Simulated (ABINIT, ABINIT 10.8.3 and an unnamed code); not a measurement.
# Excitons of MgH2 (P4_2/mnm) on ever denser meshes

Aim: follow the lowest exciton of MgH2 (P4_2/mnm) as the mesh is refined.

Program: ABINIT 10.8.3 and the unnamed code. Level of theory: PBE and many-body steps on it, plane waves. Results are calculated unless marked as measured.

### 1. Starting point

The structure is tetragonal, space group P4_2/mnm (No. 136). Conventional cell: a = 4.517 Å, b = 4.517 Å, c = 3.020 Å, α = 90.00°, β = 90.00°, γ = 90.00°. Nearest to Mg lie 6 H at 1.95 Å. Nearest to H lie 3 Mg at 1.95 Å. Farther neighbours are not listed.

The cell and positions come from the Crystallography Open Database and are kept as given unless a step says otherwise.

### 2. Empty states on the mesh, 4×4×4 mesh, 105 bands

This step: ABINIT 10.8.3; DFT, PBE, plane waves, norm-conserving pseudopotentials.

The sums over transitions need many empty states on a uniform mesh; this step solves for them.

File run.abi:

```
acell 3*1.0 Angstrom
rprim 
  4.516800000000 0.000000000000 0.000000000000
  0.000000000000 4.516800000000 0.000000000000
  0.000000000000 0.000000000000 3.020500000000
ntypat 2
znucl 12 1
natom 6
typat 1 1 2 2 2 2
xred 
  0.000000000000 0.000000000000 0.000000000000
  0.500000000000 0.500000000000 0.500000000000
  0.306000000000 0.306000000000 0.000000000000
  0.194000000000 0.806000000000 0.500000000000
  0.694000000000 0.694000000000 0.000000000000
  0.806000000000 0.194000000000 0.500000000000
pp_dirpath "pseudos"
pseudos "Mg.upf, H.upf"
ecut 38
ngkpt 4 4 4
nshiftk 1
shiftk 0 0 0
kptopt 1
chksymbreak 0
iscf -2
irdden 1
istwfk *1
nband 105
nbdbuf 8
tolwfr 1e-09
nstep 60
prtvol 0
indata_prefix "in"
outdata_prefix "out"
tmpdata_prefix "tmp"
```

Started as:

```sh
OMP_NUM_THREADS=1 mpirun -n 4 abinit run.abi > log
```

Numbers of over 12 decimals in the logs are rounded to 6 here.

The log of the run:

```text
.Version 10.8.3 of ABINIT. v10.8.2 released Aug 2026.

 Symmetries : space group P4_2/m n m (#136); Bravais tP (primitive tetrag.)
[... echo of the input left out ...]
== DATASET  1 ==================================================================
-   mpi_nproc: 4, omp_nthreads: 1 (-1 if OMP is not activated)

--- !DatasetInfo
iteration_state: {dtset: 1, }
dimensions: {natom: 6, nkpt: 18, mband: 105, nsppol: 1, nspinor: 1, nspden: 1, mpw: 4696, }
cutoff_energies: {ecut:  38.0, pawecutdg:  -1.0, }
[...]
2.37187    2.43689    2.46175    2.46175    2.47988    2.49335    2.50026    2.50371
   2.50371    2.50938    2.50938    2.59618    2.59622    2.60682    2.61692    2.61997
   2.63346
 prteigrs : prtvol=0 or 1, do not print more k-points.

== END DATASET(S) ==============================================================
================================================================================

 -outvars: echo values of variables after computation  --------
            nband         105
             nkpt          18
          spgroup         136
 [... the other variables as echoed above ...]

 Calculation completed.
```

Wall time 78 s (4 MPI ranks of Arm Neoverse N1, shared host); peak memory 0.4 GiB; 5.2 min of CPU time.

Numbers from this step:

| Property | Result |
| --- | --- |
| gap | 3.895 eV |
| k of the valence top | 0.25, 0, 0 |
| k of the conduction bottom | 0.5, 0.5, 0.5 |
| least direct gap | 4.666 eV |
| k points computed | 18 |
| lowest point of the top converged band, above the valence top | 62.7255 eV |

On this mesh the gap is 3.895 eV.

The density comes from a self-consistent run that is not shown.

### 3. Screening, 4×4×4 mesh, 97 bands, screening to 119.7 eV

The RPA dielectric matrix is built and inverted for each q.

This step: RPA screening on PBE, plane waves, norm-conserving pseudopotentials.

run.abi: that of step 2 with these lines changed.

```diff
@@ -24,10 +24,11 @@
 chksymbreak 0
-iscf -2
-irdden 1
 istwfk *1
-nband 105
-nbdbuf 8
-tolwfr 1e-09
-nstep 60
-prtvol 0
+occopt 1
+irdwfk 1
+optdriver 3
+nband 97
+ecuteps 4.4
+inclvkb 2
+awtr 1
+symchi 1
 indata_prefix "in"
```

The log of the run:

```text
.Version 10.8.3 of ABINIT. v10.8.2 released Aug 2026.

 Symmetries : space group P4_2/m n m (#136); Bravais tP (primitive tetrag.)
[... echo of the input left out ...]
== DATASET  1 ==================================================================
-   mpi_nproc: 4, omp_nthreads: 1 (-1 if OMP is not activated)

--- !DatasetInfo
iteration_state: {dtset: 1, }
dimensions: {natom: 6, nkpt: 18, mband: 97, nsppol: 1, nspinor: 1, nspden: 1, mpw: 4696, }
cutoff_energies: {ecut:  38.0, pawecutdg:  -1.0, }
[...]
--------------------------------------------------------------------------------
[... chi0 elements left out ...]
 For q-point:  0.000010 0.000020 0.000030
  dielectric constant =   3.6542
  dielectric constant without local fields =   4.0547

  Average fulfillment of the sum rule on Im[epsilon] for q-point    1 :     52.34  [%]
[... wings left out ...]
  q-point number  2        q = ( 0.250000, 0.000000, 0.000000) [r.l.u.]
--------------------------------------------------------------------------------
[... chi0 elements left out ...]
  Average fulfillment of the sum rule on Im[epsilon] for q-point    2 :     59.57  [%]

 [... 16 further q-points ...]
```

Elapsed: 2.6 min, on 4 MPI ranks; peak memory 1.4 GiB; 10 min of CPU time.

Numbers from this step:

| Quantity | Value |
| --- | --- |
| ε∞ with local fields, on this mesh, along the program's q direction | 3.654 |
| the same without local fields | 4.055 |
| plasma frequency | 23.17 eV |
| plane waves in the screening matrix | 181 |

Local fields lower ε∞ by 10 %. On a Γ-centred mesh this coarse the value itself is usually too large, while a short band sum pulls it down.

### 4. Self-energy, 4×4×4 mesh, 97 bands, screening to 119.7 eV

The self-energy is evaluated for the states that the input lists, and the levels follow from it, in one-shot runs by the linearised quasiparticle equation.

This step: G0W0 on PBE, plane waves, norm-conserving pseudopotentials.

run.abi: that of step 3 with these lines changed.

```diff
@@ -27,8 +27,21 @@
 irdwfk 1
-optdriver 3
+optdriver 4
 nband 97
+gwcalctyp 0
+ecutsigx 38
+symsigma 1
+nkptgw 4
+kptgw 
+  0.2500000000 0.0000000000 0.0000000000
+  0.5000000000 0.5000000000 0.5000000000
+  0.2500000000 0.2500000000 0.5000000000
+  0.0000000000 0.0000000000 0.0000000000
+bdgw 
+  11 14
+  11 14
+  11 14
+  10 14
 ecuteps 4.4
-inclvkb 2
-awtr 1
-symchi 1
+irdscr 1
+ppmodel 1
 indata_prefix "in"
```

The log of the run:

```text
.Version 10.8.3 of ABINIT. v10.8.2 released Aug 2026.

 Symmetries : space group P4_2/m n m (#136); Bravais tP (primitive tetrag.)
[... echo of the input left out ...]
== DATASET  1 ==================================================================
-   mpi_nproc: 4, omp_nthreads: 1 (-1 if OMP is not activated)

--- !DatasetInfo
iteration_state: {dtset: 1, }
dimensions: {natom: 6, nkpt: 18, mband: 97, nsppol: 1, nspinor: 1, nspden: 1, mpw: 4696, }
cutoff_energies: {ecut:  38.0, pawecutdg:  -1.0, }
[...]
Band     E0 <VxcDFT>   SigX SigC(E0)      Z dSigC/dE  Sig(E)    E-E0       E
[...]
13   5.207  -6.816  -2.910  -3.354   0.829  -0.206  -6.359   0.458   5.665
       14   5.547  -9.978  -5.729  -3.278   0.814  -0.228  -9.188   0.790   6.337

== END DATASET(S) ==============================================================
================================================================================

 -outvars: echo values of variables after computation  --------
           etotal      0.0000000000E+00
            nband          97
             nkpt          18
          spgroup         136
 [... the other variables as echoed above ...]

 Calculation completed.
```

It took 37 s on 4 MPI ranks; peak memory 1.2 GiB.

This step gave:

```yaml
g0w0_gap_on_the_mesh: 5.868 eV
starting_gap_on_the_mesh: 3.895 eV
k_of_the_valence_top: 0.25, 0, 0
k_of_the_conduction_bottom: 0.5, 0.5, 0.5
least_direct_g0w0_gap_on_the_computed_points: 6.695 eV
```

The gap on the mesh goes from 3.90 eV to 5.87 eV, a correction of +1.97 eV.

The gap opens by 1.973 eV; the next steps shift the empty bands rigidly by 1.973 eV. The least direct G0W0 gap is 6.695 eV, so this shift leaves the direct transitions −0.06 eV off.

### 5. Excitons

Light makes an electron and a hole together. The Bethe-Salpeter equation adds their screened attraction and their exchange, in a window of bands around the gap.

This step: Bethe-Salpeter equation on PBE with a scissors shift, plane waves, norm-conserving pseudopotentials.

run.abi: that of step 4 with these lines changed.

```diff
@@ -27,21 +27,17 @@
 irdwfk 1
-optdriver 4
-nband 97
-gwcalctyp 0
-ecutsigx 38
-symsigma 1
-nkptgw 4
-kptgw 
-  0.2500000000 0.0000000000 0.0000000000
-  0.5000000000 0.5000000000 0.5000000000
-  0.2500000000 0.2500000000 0.5000000000
-  0.0000000000 0.0000000000 0.0000000000
-bdgw 
-  11 14
-  11 14
-  11 14
-  10 14
-ecuteps 4.4
+optdriver 99
+bs_calctype 1
+mbpt_sciss 1.973 eV
+bs_loband 9
+nband 18
+bs_exchange_term 1
+bs_coulomb_term 11
+bs_coupling 0
+bs_algorithm 1
+bs_freq_mesh 0 13 0.1 eV
+zcut 0.15 eV
+ecuteps 4
+ecutwfn 19
+inclvkb 2
 irdscr 1
-ppmodel 1
 indata_prefix "in"
```

The log of the run:

```text
.Version 10.8.3 of ABINIT. v10.8.2 released Aug 2026.

 Symmetries : space group P4_2/m n m (#136); Bravais tP (primitive tetrag.)
[... echo of the input left out ...]
== DATASET  1 ==================================================================
-   mpi_nproc: 4, omp_nthreads: 1 (-1 if OMP is not activated)

--- !DatasetInfo
iteration_state: {dtset: 1, }
dimensions: {natom: 6, nkpt: 18, mband: 18, nsppol: 1, nspinor: 1, nspden: 1, mpw: 1663, }
cutoff_energies: {ecut:  19.0, pawecutdg:  -1.0, }
electrons: {nelect:   2.40000000E+01, charge:   0.00000000E+00, occopt:   1.00000000E+00, tsmear:   1.00000000E-02, }

 Exciton: Calculation of dielectric properties by solving the Bethe-Salpeter equation
 in frequency domain and reciprocal space on a transitions basis set.
 Based on a program developed by L. Reining, V. Olevano, F. Sottile,
 S. Albrecht, and G. Onida. Incorporated in ABINIT by M. Giantomassi.

.Using double precision arithmetic ; gwpc =  8

[... cell and pseudopotentials left out ...]
--------------------------------------------------------------------------------

 ==== K-mesh for the wavefunctions ====
 Number of points in the irreducible wedge :    18
[... list of points left out ...]
 Together with 16 symmetry operations and time-reversal symmetry
 yields    64 points in the full Brillouin Zone.

 ==== Q-mesh for the screening function ====
 Number of points in the irreducible wedge :    18
[... list of points left out ...]
 Together with 16 symmetry operations and time-reversal symmetry
 yields    64 points in the full Brillouin Zone.

 vcoul_init : cutoff-mode = AUXILIARY_FUNCTION
 q-points for optical limit:   1
     1)      0.000010    0.000020    0.000030
 setmesh: FFT mesh size selected  =    30x   30x   20
          total number of points  =        18000

 ==== Fundamental parameters for the solution of the Bethe-Salpeter equation: ====
 Algorithm: Direct diagonalization.
 Dimension of the v, W matrices,  npweps  = 161
 Cutoff for the wavefunctions,    npwwfn  = 1663
 Number of k-points in the IBZ,   nkibz   = 18
 Highest empty band included,     nband   = 18
 === Spin UP ===
 Number of resonant transitions          1536
 Lowest occupied state                   9
 Highest occupied state                  12
 Lowest unoccupied state                 13
 Highest unoccupied state                18
 Minimum frequency [eV]           Emin    =   0.00
 Maximum frequency [eV]           Emax    =  13.00
 Frequency step [eV]              dE      =   0.10
 Lorentzian broadening [eV]       eta     =   0.15
 RPA L0 with KS energies and KS wavefunctions
 Scissors operator energy [eV] =          1.97
 Local fields effects (v term) included
 Excitonic effects (W term) included
 Full W_GG' included
 W is read from an external SCR file
 Resonant-only calculation (Hermitian case)

 Calculating epsilon_Macro(q-->0,w), along the following directions:
 q = (  1.358469  0.000000  0.000000) [r.l.u.]
 q = (  0.000000  1.358469  0.000000) [r.l.u.]
 q = (  0.000000  0.000000  0.908443) [r.l.u.]
 q = (  1.358469  0.000000  0.000000) [r.l.u.]
 q = (  0.000000  1.358469  0.000000) [r.l.u.]
 q = (  0.000000  0.000000  0.908443) [r.l.u.]
 Number of electrons calculated from density =   23.9111; Expected =   24.0000
 average of density, n =  0.057499
 r_s =    1.6072
 omega_plasma =   23.1306 [eV]

. Writing resonant excitonic Hamiltonian on file out_BSR; file size=   0.02 [Gb].
 Direct diagonalization of the resonant excitonic Hamiltonian, Matrix size= 1536
. Using LAPACK sequential version.
 Excitonic eigenvalues in eV up to n=   32
   5.91924   5.95389   5.99775   6.00366   6.01747   6.03409   6.05654   6.05796
   6.12050   6.12551   6.12957   6.13257   6.18613   6.20148   6.20319   6.21048
   6.35776   6.38733   6.39212   6.43405   6.52836   6.53180   6.53416   6.55036
   6.55518   6.56010   6.56198   6.56719   6.56884   6.57597   6.58558   6.59102

 First excitonic eigenvalue=    5.92 [eV]
 Last  excitonic eigenvalue=   20.42 [eV]

 GW  direct gap       6.64  0.00 [eV]
 EXC direct gap       5.92  0.00 [eV]
 EXC binding energy   0.72  0.00 [eV]

 Excitonic eigenvalues up to the GW energy gap [eV]
  1 (  5.92  0.00)
  2 (  5.95  0.00)
  3 (  6.00  0.00)
  4 (  6.00  0.00)
  5 (  6.02  0.00)
  6 (  6.03  0.00)
[...]
35 (  6.60  0.00)
 36 (  6.60  0.00)
 37 (  6.60  0.00)

 Macroscopic dielectric function:
 omega [eV] <KS_RPA_nlf>  <GW_RPA_nlf>  <BSE>
   0.0000   3.8996   0.0000   3.2284   0.0000   3.6659   0.0000
   0.1000   3.9003   0.0021   3.2287   0.0009   3.6664   0.0016
   0.2000   3.9025   0.0043   3.2296   0.0019   3.6680   0.0032
   0.3000   3.9060   0.0064   3.2312   0.0028   3.6707   0.0048
   0.4000   3.9110   0.0086   3.2333   0.0037   3.6744   0.0064
   0.5000   3.9175   0.0108   3.2361   0.0047   3.6792   0.0080
   0.6000   3.9254   0.0131   3.2396   0.0056   3.6851   0.0097
   0.7000   3.9349   0.0154   3.2437   0.0066   3.6921   0.0114
   0.8000   3.9459   0.0177   3.2484   0.0076   3.7002   0.0131
   0.9000   3.9585   0.0201   3.2538   0.0086   3.7095   0.0148

 Writing KS-RPA macroscopic dielectric function without local fields to file: out_RPA_NLF_MDF
 Writing GW-RPA macroscopic dielectric function without local fields to file: out_GW_NLF_MDF
 Writing EXC Macroscopic dielectric function to file: out_EXC_MDF

== END DATASET(S) ==============================================================
================================================================================

 -outvars: echo values of variables after computation  --------
           etotal      0.0000000000E+00
            nband          18
             nkpt          18
          spgroup         136
 [... the other variables as echoed above ...]

 Calculation completed.
```

The job ended after 1.9 min (4 MPI ranks; peak memory 0.58 GiB; 7.6 min of CPU time).

This step gave:

```
direct gap of the transition levels                            : 6.638 eV
transitions in the window                                      : 1536
first strong exciton (over a fiftieth of the strongest listed) : 5.919 eV
lowest state                                                   : 5.919 eV
binding of the lowest state below the direct gap               : 0.7191 eV
Coulomb term of one mesh cell                                  : 0.7083 eV
```

The binding is 1.0 times the screened Coulomb term of one mesh cell (0.71 eV), so it is not shown settled.

The lowest state lies at 5.919 eV, 0.719 eV under the direct gap.

Lines within 3 meV are set at the lowest of them, and the highest group, which the list may cut short, is left out. Lines of the exciton spectrum (strongest = 100):

```
position (eV)  lines merged  oscillator strength, relative
        5.919             1                            100
        5.954             1                             99
        5.998             1                             29
        6.004             1                             13
        6.018             1                             10
        6.034             1                            4.3
        6.056             2                            2.0
        6.120             1                             36
        6.125             1                             46
        6.130             1                             11
        6.133             1                            0.1
        6.186             1                             18
        6.202             2                             15
```

Mean over the three Cartesian directions of q; broadening 0.15 eV; transition window only. Limits: finite bands, cutoff and mesh; coarse k mesh; exciton not shown settled in the k mesh. Table of ε₂ by photon energy; read off at these points:

```
photon energy (eV)      BSE  no electron-hole interaction  Kohn-Sham, no shift
             0.000        0                             0                    0
             0.250    0.004                       0.00235              0.00535
             0.500  0.00803                        0.0047               0.0108
             0.750   0.0122                        0.0071               0.0165
             1.000   0.0166                        0.0096               0.0226
             1.250   0.0213                        0.0122               0.0292
             1.500   0.0263                        0.0149               0.0365
             1.750   0.0319                        0.0179               0.0447
             2.000    0.038                        0.0210               0.0542
             2.250   0.0450                        0.0245               0.0655
             2.500   0.0529                        0.0283               0.0790
             2.750   0.0623                        0.0326               0.0958
             3.000   0.0733                        0.0374                0.117
             3.250   0.0867                        0.0430                0.146
             3.500    0.103                        0.0493                0.186
             3.750    0.124                        0.0568                0.247
             4.000    0.151                        0.0656                0.350
             4.250    0.187                        0.0763                0.583
             4.500    0.236                        0.0895                 1.36
             4.750    0.310                         0.106                 3.09
             5.000    0.426                         0.128                 2.64
             5.250    0.641                         0.157                 3.22
             5.500     1.11                         0.198                 4.51
             5.750     2.94                         0.262                 11.4
             5.800     3.64                         0.278                 13.4
             6.000     6.85                         0.372                 11.5
             6.250     6.70                         0.631                 12.2
             6.500     8.19                          1.55                 9.64
             6.750     20.4                          3.11                 8.25
             6.800     24.9                          3.09                 7.49
             7.000     15.6                          2.71                 3.96
             7.250     6.90                          3.20                 4.50
             7.500     7.00                          4.96                 5.26
             7.750     6.57                          12.2                 4.42
             7.800     5.84                          13.9                 4.35
             8.000     4.96                          11.4                 3.60
             8.250     3.00                          12.4                 3.38
             8.500     2.71                          9.45                 3.01
             8.750     3.26                          7.83                 2.32
             9.000     2.83                          3.84                 2.45
             9.250     2.14                          4.65                 1.96
             9.500     1.83                          5.16                 2.16
             9.750     1.81                          4.37                 2.06
            10.000     1.60                          3.48                 1.43
            10.250     1.54                          3.43                 1.59
            10.500     1.23                          2.97                 1.26
            10.750     1.12                          2.27                0.573
            11.000     1.00                          2.42                0.593
            11.250    0.853                          1.95                0.707
            11.500    0.750                          2.12                0.740
            11.750    0.758                          2.03                0.966
            12.000    0.336                          1.40                0.414
            12.250    0.289                          1.68                0.391
            12.500    0.452                          1.13                0.335
            12.750    0.589                         0.547                0.241
            13.000    0.556                         0.633                0.274
```

(Part 1 of 3 ends here.)

[Paths, hosts, dates, memory and timing lines, banners, echoed tables and standing remarks are left out of the program output.]

[Logs are printed without paths, hosts, clocks, repeated set-up lines and the standing remarks that a program may print on its own settings, such as how far it seeks lower states.]

[Runs of the session that timed out or met a known fault of the program may be left out.]

[Hosts, paths, dates, database ids (printed as entryN), source tags and the programs' standing remarks are cut or masked in the printed files.]

[G0W0 gaps are taken among the corrected bands and points alone; a level outside them can change the order at an edge.]

[Where the unnamed code stands beside ABINIT at settings called matched, ABINIT's density can come from a denser mesh and the files from another edition; pairs whose starting gaps differed by over 0.03 eV were left out, so agreement reads better than it is.]
